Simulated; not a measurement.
# Moving the knobs of a GW run on TiO2 (Rutile)

Aim: change settings of a G0W0 run on TiO2 (Rutile) and see what moves.

Method: G0W0 on PBE, plane waves, PAW; PAW set soft_1.

### 1. The structure

The structure is tetragonal, space group P4_2/mnm (No. 136). The conventional cell has a = 4.592 Å, b = 4.592 Å, c = 2.957 Å, α = 90.00°, β = 90.00°, γ = 90.00°. Ti has 6 O at 1.95 to 1.98 Å nearest. Nearest to O lie 3 Ti at 1.95 to 1.98 Å. Farther neighbours and most contacts between anions are not listed.

The cell and positions come from the Crystallography Open Database and are kept as given unless a step says otherwise.

### 2. The base run: 4×4×4 mesh, 141 empty bands, screening to 100 eV, PAW set soft_1 files

G0W0 replaces the xc potential by the self-energy, built once from these orbitals. Only a window of levels is corrected, while the sums run over the empty bands that the input names. This step takes PAW set soft_1 files.

Contents of input.yaml:

```yaml
crystal:
  lattice:
    - [4.5922, 0.0, 0.0]
    - [0.0, 4.5922, 0.0]
    - [0.0, 0.0, 2.9574]
  atoms:
    - { symbol: Ti, position: [0.0, 0.0, 0.0] }
    - { symbol: Ti, position: [0.5, 0.5, 0.5] }
    - { symbol: O, position: [0.30496, 0.30496, 0.0] }
    - { symbol: O, position: [0.19504, 0.80496, 0.5] }
    - { symbol: O, position: [0.69504, 0.69504, 0.0] }
    - { symbol: O, position: [0.80496, 0.19504, 0.5] }
kpoints:
  mp_grid: { grid: [4, 4, 4] }
hamiltonian:
  xc: pbe
  pseudopotentials: { kind: paw, paw: { folder: soft_1 } }
scf:
  occupations: { method: fixed }
gw:
  n_empty_bands: 141
  ecut_chi: 100
  qp_bands: [v2, c2]
  qp_kpoints: band_edges
  screening: { model: contour_deformation }
```

On the command line:

```sh
$ dft run input.yaml --threads 2 --pin off --max-ram 73728MiB --backend cuda --events-out ev --progress --plain --runs-dir out --devices 1 --max-vram 13GiB
```

Numbers of over 12 decimals in the logs are rounded to 6 here.

The program printed:

```text
GPUs: using 1 of 1 available (devices: 1).
Engine: dft, x86_64-unknown-linux-gnu
Pseudopotentials: kind: paw
Pseudopotential: Ti, paw, valence charge 12, recommended cutoff 420 eV (normal), soft_1/Ti.paw
Pseudopotential: O, paw, valence charge 6, recommended cutoff 420 eV (normal), soft_1/O.paw
Functional definition: PBE
  parameter kappa = 0.804
  parameter beta = 0.066725
  exchange = pbe_x(kappa = kappa, mu = beta*pi^2/3)
  correlation = pbe_c(beta = beta)
device memory: the entry about to start is reckoned to put 0.8 GiB on a device that reports 35.6 GiB free (of which the cap on the GPU budget leaves the run 13.0 GiB)
GPU FFT provider: cuFFT
GPU libraries: cuBLAS 13.8.2, cuFFT 12.4.0, cuSOLVER 12.3.4
Crystal: 6 atoms, lattice volume = 62.367 Å³
Basis set: ecut = 420 eV, 1217 PW (Γ)
Bands: 30, of which v1, the nominal top of the filled ones, is band 24 counted from 1 (23 counted from 0)
Symmetry: 16 space group operations
Space group: P42/mnm (ITA 136), of the structure as read, at distance tolerance 4.0e-5 Å
k-points: 18 of 64
Non-local potential: Ti, projectors of the file, l = 0: 3, l = 1: 2, l = 2: 3, l = 3: 1
Non-local potential: O, projectors of the file, l = 0: 2, l = 1: 2, l = 2: 1
PAW form: soft (Blöchl's): semilocal exchange-correlation on the pseudo side does not see the compensation charge
PAW one-centre angular grid: Ti, 590 points (default); XC on 64 Gauss nodes
PAW one-centre angular grid: O, 110 points (default); XC on 64 Gauss nodes
Initial density: superposition of atomic densities (chi_scale 0.1, normalization cell, long waves kept (reshape's long-wave potential 0.00 eV rms))
Initial wavefunctions: pseudopotential atomic-orbital guess
GPU buffer pool allocated for 20480 grid points (all kernels)
GPU transforms: local potential and band sums: pruned to the plane-wave sphere, on 32×32×20
Functional: x = pbe(κ = 0.804, μ = 0.219515), c = pbe(β = 0.066725)
SCF iter   1: F=—  HF=-7277.513915 eV  |F-HF|=—  |Δ(HF+E_count)|=         —  Δρ=6.60e-2  dr2=2.64e0  ethr=3.10e-3  ⟨swp⟩=4.1  Hψ=1721  notcnv=0  defer=50
preconditioner: auto → Resta (q_TF=auto, 2.612 Å⁻¹)  ε∞=8.5  [insulator: Δε(μ)=2.158 eV  Ē_g=9.708 eV  n_scr=18 (ndim 8)  ℏωp=26.6 eV  f_vac=0.000  ε∞_Penn≈8.5]
SCF iter   2: F=—  HF=-7277.317783 eV  |F-HF|=—  |Δ(HF+E_count)|=   1.96e-1  Δρ=3.85e-2  dr2=7.38e-1  ethr=3.10e-3  ⟨swp⟩=2.1  Hψ=953  notcnv=0  defer=36
SCF iter   3: F=—  HF=-7277.281653 eV  |F-HF|=—  |Δ(HF+E_count)|=   3.61e-2  Δρ=2.29e-2  dr2=3.39e-1  ethr=1.54e-3  ⟨swp⟩=2.0  Hψ=824  notcnv=0  defer=41
SCF iter   4: F=—  HF=-7277.270847 eV  |F-HF|=—  |Δ(HF+E_count)|=   1.08e-2  Δρ=4.91e-3  dr2=1.40e-2  ethr=7.06e-4  ⟨swp⟩=2.8  Hψ=1029  notcnv=0  defer=29
[...]
E_xc         = -520.811120
  E_vxc        = -659.171013  (∫ρ·V_xc dr)
  E_paw        = -2730.072885  (= ΣΔE_a)
  E_vpaw       = -512.654845  (= ΣTr[D̂ρ^β])
  E_aug_tail   = 0.002929  (compensation charges beyond the density's cutoff)
  E_ewald      = -3597.094824
  E_smearing   = -0.000000  (= −TS)
  E_closure    = -0.000000  (closes the sum)
  Σ components = -7277.279843   (vs F -7277.279843, Δ=0.00e0)
--- Band table (eV; the first three rows and the last of 18) ---
  k-point 0: bands = [... 20 lower, 8.3824, 8.6410, 8.6410, 9.0712, 10.9662, 11.2760, 11.4978, 11.5890, ... 2 higher]
  k-point 1: bands = [... 20 lower, 7.2986, 7.6037, 7.6037, 8.6092, 11.3173, 11.6462, 11.9241, 12.2275, ... 2 higher]
  k-point 2: bands = [... 20 lower, 6.7144, 6.7144, 7.6506, 7.6506, 12.0554, 12.0554, 12.2526, 12.2526, ... 2 higher]
  k-point 17: bands = [... 20 lower, 7.7971, 7.7971, 8.4049, 8.4049, 11.6817, 11.6817, 12.2981, 12.2981, ... 2 higher]
--- G₀W₀: contour deformation, 6 samples at zero and on the imaginary axis and 1 off it, 64 q-points, 141 empty bands' worth ---
  eigenvalues of the whole cell's RPA ε∞ on this k-mesh (on a slab, of 1 + 4πα/V) = 7.3067, 7.3067, 9.1174; static W/v taken at q = 0 is 0.121518
  bands read: the sum over 165 bands ends inside a degenerate multiplet in 11 slots, whose members it reads at an even weight; the widest, k=2: bands 165 to 166 (counted from 1) at 1/2 each
  gw.qp_kpoints: band_edges: 14 of 18 stored k-points solved, in 1 pass; an edge of the gap read off the rows below is read off those points alone
    valence top: of the k-points left out ik 7 came nearest to being solved in a further pass, in band 24 (counted from 1, as in the quasiparticle table): it holds the edge there only if its correction is more favourable than any solved in that band by at least 0.843 eV; those differ by 0.140 eV
    conduction bottom: of the k-points left out ik 5 came nearest to being solved in a further pass, in band 26 (counted from 1, as in the quasiparticle table): it holds the edge there only if its correction is more favourable than any solved in that band by at least 0.522 eV; those differ by 0.154 eV
    ik  band        ε_KS         Σx   Σc(E_QP)       V_xc       Z   E_QP_lin       E_QP  E_QP is
     0    23      8.6410   -26.2010     4.6086   -21.5703  0.7200     8.6189     8.6189  root
     0    24      9.0712   -26.1163     4.7754   -21.3290  0.7086     9.0592     9.0593  root
     0    25     10.9662   -13.3537    -6.9632   -21.7083  0.7191    12.4081    12.3575  root
     0    26     11.2760   -13.3679    -6.6575   -21.3217  0.7202    12.6160    12.5723  root
     1    23      7.6037   -25.2849     4.2369   -21.0250  0.7150     7.5807     7.5807  root
     1    24      8.6092   -25.5036     4.9060   -20.5165  0.7043     8.5281     8.5283  root
     1    25     11.3173   -13.4437    -7.1232   -21.8917  0.7075    12.6923    12.6421  root
     1    26     11.6462   -13.9505    -7.1147   -22.4896  0.7116    13.1285    13.0706  root
[...]
17    23      8.4049   -26.2457     4.8296   -21.3387  0.7137     8.3274     8.3276  root
    17    24      8.4049   -26.2457     4.8296   -21.3387  0.7137     8.3274     8.3276  root
    17    25     11.6817   -13.8504    -6.8446   -21.9685  0.7015    13.0039    12.9552  root
    17    26     11.6817   -13.8504    -6.8446   -21.9685  0.7015    13.0039    12.9552  root
[key lines of the parts left out:]
SCF converged after 9 iterations
Free energy (F): -7277.279843 eV
Fermi energy:    9.071151 eV
```

Run time: 11 s. Hardware: 1 × NVIDIA H100 80GB HBM3 (shared by 6 runs) with 2 threads of AMD EPYC 7R13 (Zen 3), shared host; peak memory 1.1 GiB.

Numbers from this step:

```
bands summed                                 : 165
RPA ε∞ on this mesh (eigenvalues)            : 7.307, 7.307, 9.117
plane waves in the screening matrix          : 145
q-points in the mesh                         : 64
G0W0 gap on the mesh                         : 3.233 eV
k of the valence top                         : 0, 0, 0
k of the conduction bottom                   : 0, -0.5, -0.5
starting gap on the mesh                     : 1.895 eV
Z at the valence top                         : 0.7086
Z at the conduction bottom                   : 0.7190
least direct G0W0 gap on the computed points : 3.298 eV
```

The gap on the mesh goes from 1.90 eV to 3.23 eV, a correction of +1.34 eV, though a band edge has moved to another state.

### 3. Variant: larger pair-density box

Changes to input.yaml since step 2:

```diff
@@ -25 +25,2 @@
   screening: { model: contour_deformation }
+  ecutfock_ratio: 2
```

The program printed:

```text
GPUs: using 1 of 1 available (devices: 1).
[...]
GPU FFT provider: cuFFT
GPU libraries: cuBLAS 13.8.2, cuFFT 12.4.0, cuSOLVER 12.3.4
Crystal: 6 atoms, lattice volume = 62.367 Å³
Basis set: ecut = 420 eV, 1217 PW (Γ)
Bands: 30, of which v1, the nominal top of the filled ones, is band 24 counted from 1 (23 counted from 0)
Symmetry: 16 space group operations
[...]
k-points: 18 of 64
[...]
GPU buffer pool allocated for 20480 grid points (all kernels)
[...]
SCF iter   1: F=—  HF=-7277.513915 eV  |F-HF|=—  |Δ(HF+E_count)|=         —  Δρ=6.60e-2  dr2=2.64e0  ethr=3.10e-3  ⟨swp⟩=4.1  Hψ=1721  notcnv=0  defer=50
[...]
SCF iter   9: F=-7277.279843 eV  HF=-7277.279843 eV  |F-HF|=4.91e-11  |Δ(HF+E_count)|=   5.19e-8  Δρ=2.51e-6  dr2=3.14e-9  ethr=2.08e-10  ⟨swp⟩=6.9  Hψ=1529  notcnv=0
SCF 1 converged in 9 iterations: F = -7277.279843 eV  dr2 = 3.14e-9
[...]
0    23      8.6410   -26.2010     4.6086   -21.5703  0.7200     8.6189     8.6189  root
     0    24      9.0712   -26.1163     4.7754   -21.3290  0.7086     9.0592     9.0593  root
     0    25     10.9662   -13.3537    -6.9632   -21.7083  0.7191    12.4081    12.3575  root
     0    26     11.2760   -13.3679    -6.6575   -21.3217  0.7202    12.6160    12.5723  root
     1    23      7.6037   -25.2849     4.2369   -21.0250  0.7150     7.5807     7.5807  root
     1    24      8.6092   -25.5036     4.9060   -20.5165  0.7043     8.5281     8.5283  root
     1    25     11.3173   -13.4437    -7.1232   -21.8917  0.7075    12.6923    12.6421  root
     1    26     11.6462   -13.9505    -7.1147   -22.4896  0.7116    13.1285    13.0706  root
[...]
17    23      8.4049   -26.2457     4.8296   -21.3387  0.7137     8.3274     8.3276  root
    17    24      8.4049   -26.2457     4.8296   -21.3387  0.7137     8.3274     8.3276  root
    17    25     11.6817   -13.8504    -6.8446   -21.9685  0.7015    13.0039    12.9552  root
    17    26     11.6817   -13.8504    -6.8446   -21.9685  0.7015    13.0039    12.9552  root
[key lines of the parts left out:]
SCF converged after 9 iterations
Free energy (F): -7277.279843 eV
Fermi energy:    9.071151 eV
```

It took 13 s on 1 × NVIDIA H100 80GB HBM3 (shared by 6 runs) with 2 threads; peak memory 1.1 GiB; 16 s of CPU time.

The G0W0 gap on the mesh is 3.233 eV.

Against the base:

| setting | base | variant |
| --- | --- | --- |
| ecutfock ratio | - | 2 |

| quantity | variant | base |
| --- | --- | --- |
| starting gap on the mesh | 1.895 | 1.895 |
| G0W0 gap on the mesh | 3.233 | 3.233 |
| least direct G0W0 gap on the computed points | 3.298 | 3.298 |
| Z at the valence top | 0.709 | 0.709 |
| Z at the conduction bottom | 0.719 | 0.719 |

### 4. Variant: low screening cutoff

Changes to input.yaml since step 3:

```diff
@@ -20,4 +20,4 @@
 gw:
-  n_empty_bands: 141
-  ecut_chi: 100
+  n_empty_bands: 186
+  ecut_chi: 40
   qp_bands: [v2, c2]
@@ -25,2 +25 @@
   screening: { model: contour_deformation }
-  ecutfock_ratio: 2
```

The program printed:

```text
GPUs: using 1 of 1 available (devices: 1).
[...]
GPU FFT provider: cuFFT
GPU libraries: cuBLAS 13.8.2, cuFFT 12.4.0, cuSOLVER 12.3.4
Crystal: 6 atoms, lattice volume = 62.367 Å³
Basis set: ecut = 420 eV, 1217 PW (Γ)
Bands: 30, of which v1, the nominal top of the filled ones, is band 24 counted from 1 (23 counted from 0)
Symmetry: 16 space group operations
[...]
k-points: 18 of 64
[...]
GPU buffer pool allocated for 20480 grid points (all kernels)
[...]
SCF iter   1: F=—  HF=-7277.513915 eV  |F-HF|=—  |Δ(HF+E_count)|=         —  Δρ=6.60e-2  dr2=2.64e0  ethr=3.10e-3  ⟨swp⟩=4.1  Hψ=1721  notcnv=0  defer=50
[...]
SCF iter   9: F=-7277.279843 eV  HF=-7277.279843 eV  |F-HF|=4.91e-11  |Δ(HF+E_count)|=   5.19e-8  Δρ=2.51e-6  dr2=3.14e-9  ethr=2.08e-10  ⟨swp⟩=6.9  Hψ=1529  notcnv=0
SCF 1 converged in 9 iterations: F = -7277.279843 eV  dr2 = 3.14e-9
[...]
0    23      8.6410   -26.2010     4.5480   -21.5703  0.7349     8.5583     8.5584  root
     0    24      9.0712   -26.1163     4.7169   -21.3290  0.7255     9.0007     9.0008  root
     0    25     10.9662   -13.3537    -6.6598   -21.7083  0.7312    12.7403    12.6609  root
     0    26     11.2760   -13.3679    -6.3870   -21.3217  0.7315    12.9096    12.8428  root
     1    23      7.6037   -25.2849     4.2409   -21.0250  0.7273     7.5847     7.5848  root
     1    24      8.6092   -25.5036     4.8314   -20.5165  0.7204     8.4530     8.4535  root
     1    25     11.3173   -13.4437    -6.8016   -21.8917  0.7218    13.0440    12.9637  root
     1    26     11.6462   -13.9505    -6.8155   -22.4896  0.7238    13.4611    13.3698  root
[...]
17    23      8.4049   -26.2457     4.7805   -21.3387  0.7278     8.2781     8.2784  root
    17    24      8.4049   -26.2457     4.7805   -21.3387  0.7278     8.2781     8.2784  root
    17    25     11.6817   -13.8504    -6.5514   -21.9685  0.7164    13.3233    13.2485  root
    17    26     11.6817   -13.8504    -6.5514   -21.9685  0.7164    13.3233    13.2485  root
[key lines of the parts left out:]
SCF converged after 9 iterations
Free energy (F): -7277.279843 eV
Fermi energy:    9.071151 eV
```

Elapsed: 25 s, on 1 × NVIDIA H100 80GB HBM3 (shared by 6 runs) with 2 threads; peak memory 1.2 GiB; 38 s of CPU time.

Against the base:

| setting | base | variant |
| --- | --- | --- |
| empty bands | 141 | 186 |
| screening cutoff (eV) | 100 | 40 |

| quantity | variant | base |
| --- | --- | --- |
| starting gap on the mesh | 1.895 | 1.895 |
| G0W0 gap on the mesh | 3.592 | 3.233 |
| least direct G0W0 gap on the computed points | 3.660 | 3.298 |
| Z at the valence top | 0.725 | 0.709 |
| Z at the conduction bottom | 0.732 | 0.719 |

### 5. Variant: wavefunction cutoff

Changes to input.yaml since step 4:

```diff
@@ -20,4 +20,4 @@
 gw:
-  n_empty_bands: 186
-  ecut_chi: 40
+  n_empty_bands: 141
+  ecut_chi: 100
   qp_bands: [v2, c2]
@@ -25 +25,3 @@
   screening: { model: contour_deformation }
+basis:
+  ecutwfc: 300
```

The program printed:

```text
Warning: basis.ecutwfc = 300 eV is below the records' recommended 420 eV, and the density's cutoff is lower with it unless basis.ecutrho_ratio is high enough to keep the records' density cutoff: compare with a run at a higher cutoff
GPUs: using 1 of 1 available (devices: 1).
[...]
GPU FFT provider: cuFFT
GPU libraries: cuBLAS 13.8.2, cuFFT 12.4.0, cuSOLVER 12.3.4
Crystal: 6 atoms, lattice volume = 62.367 Å³
Basis set: ecut = 300 eV, 737 PW (Γ)
Bands: 30, of which v1, the nominal top of the filled ones, is band 24 counted from 1 (23 counted from 0)
Symmetry: 16 space group operations
[...]
k-points: 18 of 64
[...]
GPU buffer pool allocated for 13122 grid points (all kernels)
[...]
SCF iter   1: F=—  HF=-7276.106760 eV  |F-HF|=—  |Δ(HF+E_count)|=         —  Δρ=6.28e-2  dr2=2.33e0  ethr=3.10e-3  ⟨swp⟩=4.1  Hψ=1677  notcnv=0  defer=57
[...]
0    23      8.6562   -26.1425     4.6211   -21.4788  0.7201     8.6136     8.6136  root
     0    24      9.0872   -26.0491     4.7871   -21.2315  0.7086     9.0567     9.0568  root
     0    25     10.9562   -13.3148    -6.9318   -21.6430  0.7191    12.4040    12.3526  root
     0    26     11.2774   -13.3041    -6.6229   -21.2174  0.7201    12.6113    12.5677  root
     1    23      7.5893   -25.2029     4.2389   -20.9415  0.7138     7.5668     7.5668  root
     1    24      8.6158   -25.4418     4.9098   -20.4403  0.7042     8.5239     8.5241  root
     1    25     11.3042   -13.4190    -7.0801   -21.8297  0.7076    12.6858    12.6348  root
     1    26     11.6348   -13.8989    -7.0837   -22.4095  0.7115    13.1204    13.0617  root
[...]
17    23      8.3899   -26.2012     4.8454   -21.2741  0.7131     8.3080     8.3082  root
    17    24      8.3899   -26.2012     4.8454   -21.2741  0.7131     8.3080     8.3082  root
    17    25     11.6924   -13.7845    -6.7950   -21.8403  0.7012    13.0014    12.9531  root
    17    26     11.6924   -13.7845    -6.7950   -21.8403  0.7012    13.0014    12.9531  root
[key lines of the parts left out:]
SCF converged after 8 iterations
Free energy (F): -7275.870781 eV
Fermi energy:    9.087217 eV
```

Elapsed: 22 s, on 1 × NVIDIA H100 80GB HBM3 (shared by 6 runs) with 2 threads; peak memory 1.1 GiB.

The G0W0 gap on the mesh is 3.232 eV.

Against the base:

| setting | base | variant |
| --- | --- | --- |
| typed cutoff | - | 300 |

| quantity | variant | base |
| --- | --- | --- |
| starting gap on the mesh | 1.869 | 1.895 |
| G0W0 gap on the mesh | 3.232 | 3.233 |
| least direct G0W0 gap on the computed points | 3.296 | 3.298 |
| Z at the valence top | 0.709 | 0.709 |
| Z at the conduction bottom | 0.719 | 0.719 |

### 6. Results

| Property | Result |
| --- | --- |
| base | 3.23 eV, 11 s |
| larger pair-density box | 3.23 eV, 13 s |
| low screening cutoff | 3.59 eV, 25 s |
| wavefunction cutoff | 3.23 eV, 22 s |

**Reading.** Larger pair-density box: the gap moves by +0.00 eV. Low screening cutoff: the gap moves by +0.36 eV and the time by a factor of 2.3; such settings are too crude to quote. The variant differs from the base in empty bands and screening cutoff together, so the change can't be laid to one of them. Wavefunction cutoff: the gap moves by −0.001 eV and the time by a factor of 2.0 (the plane-wave cutoff goes from 420 to 300 eV). All runs here use a coarse mesh and modest cutoffs; they test settings and are not final values. The 4×4×4 mesh is coarse for this cell (its supercell is 12 Å along the shortest edge). The RPA ε∞ on it, from the PBE start, is 7.31 and 9.12; such meshes misread the long-range screening, most where the gap is narrow.

[Paths, hosts, dates, memory and timing lines, banners, echoed tables and standing remarks are left out of the program output.]

[Logs are printed without paths, hosts, clocks, repeated set-up lines and the standing remarks that a program may print on its own settings, such as how far it seeks lower states.]

[Runs of the session that timed out or met a known fault of the program may be left out.]

[Cells called generated may have been cut or substituted from an entry of the Crystallography Open Database or the Materials Project.]

[Hosts, paths, dates, database ids (printed as entryN), source tags and the programs' standing remarks are cut or masked in the printed files.]
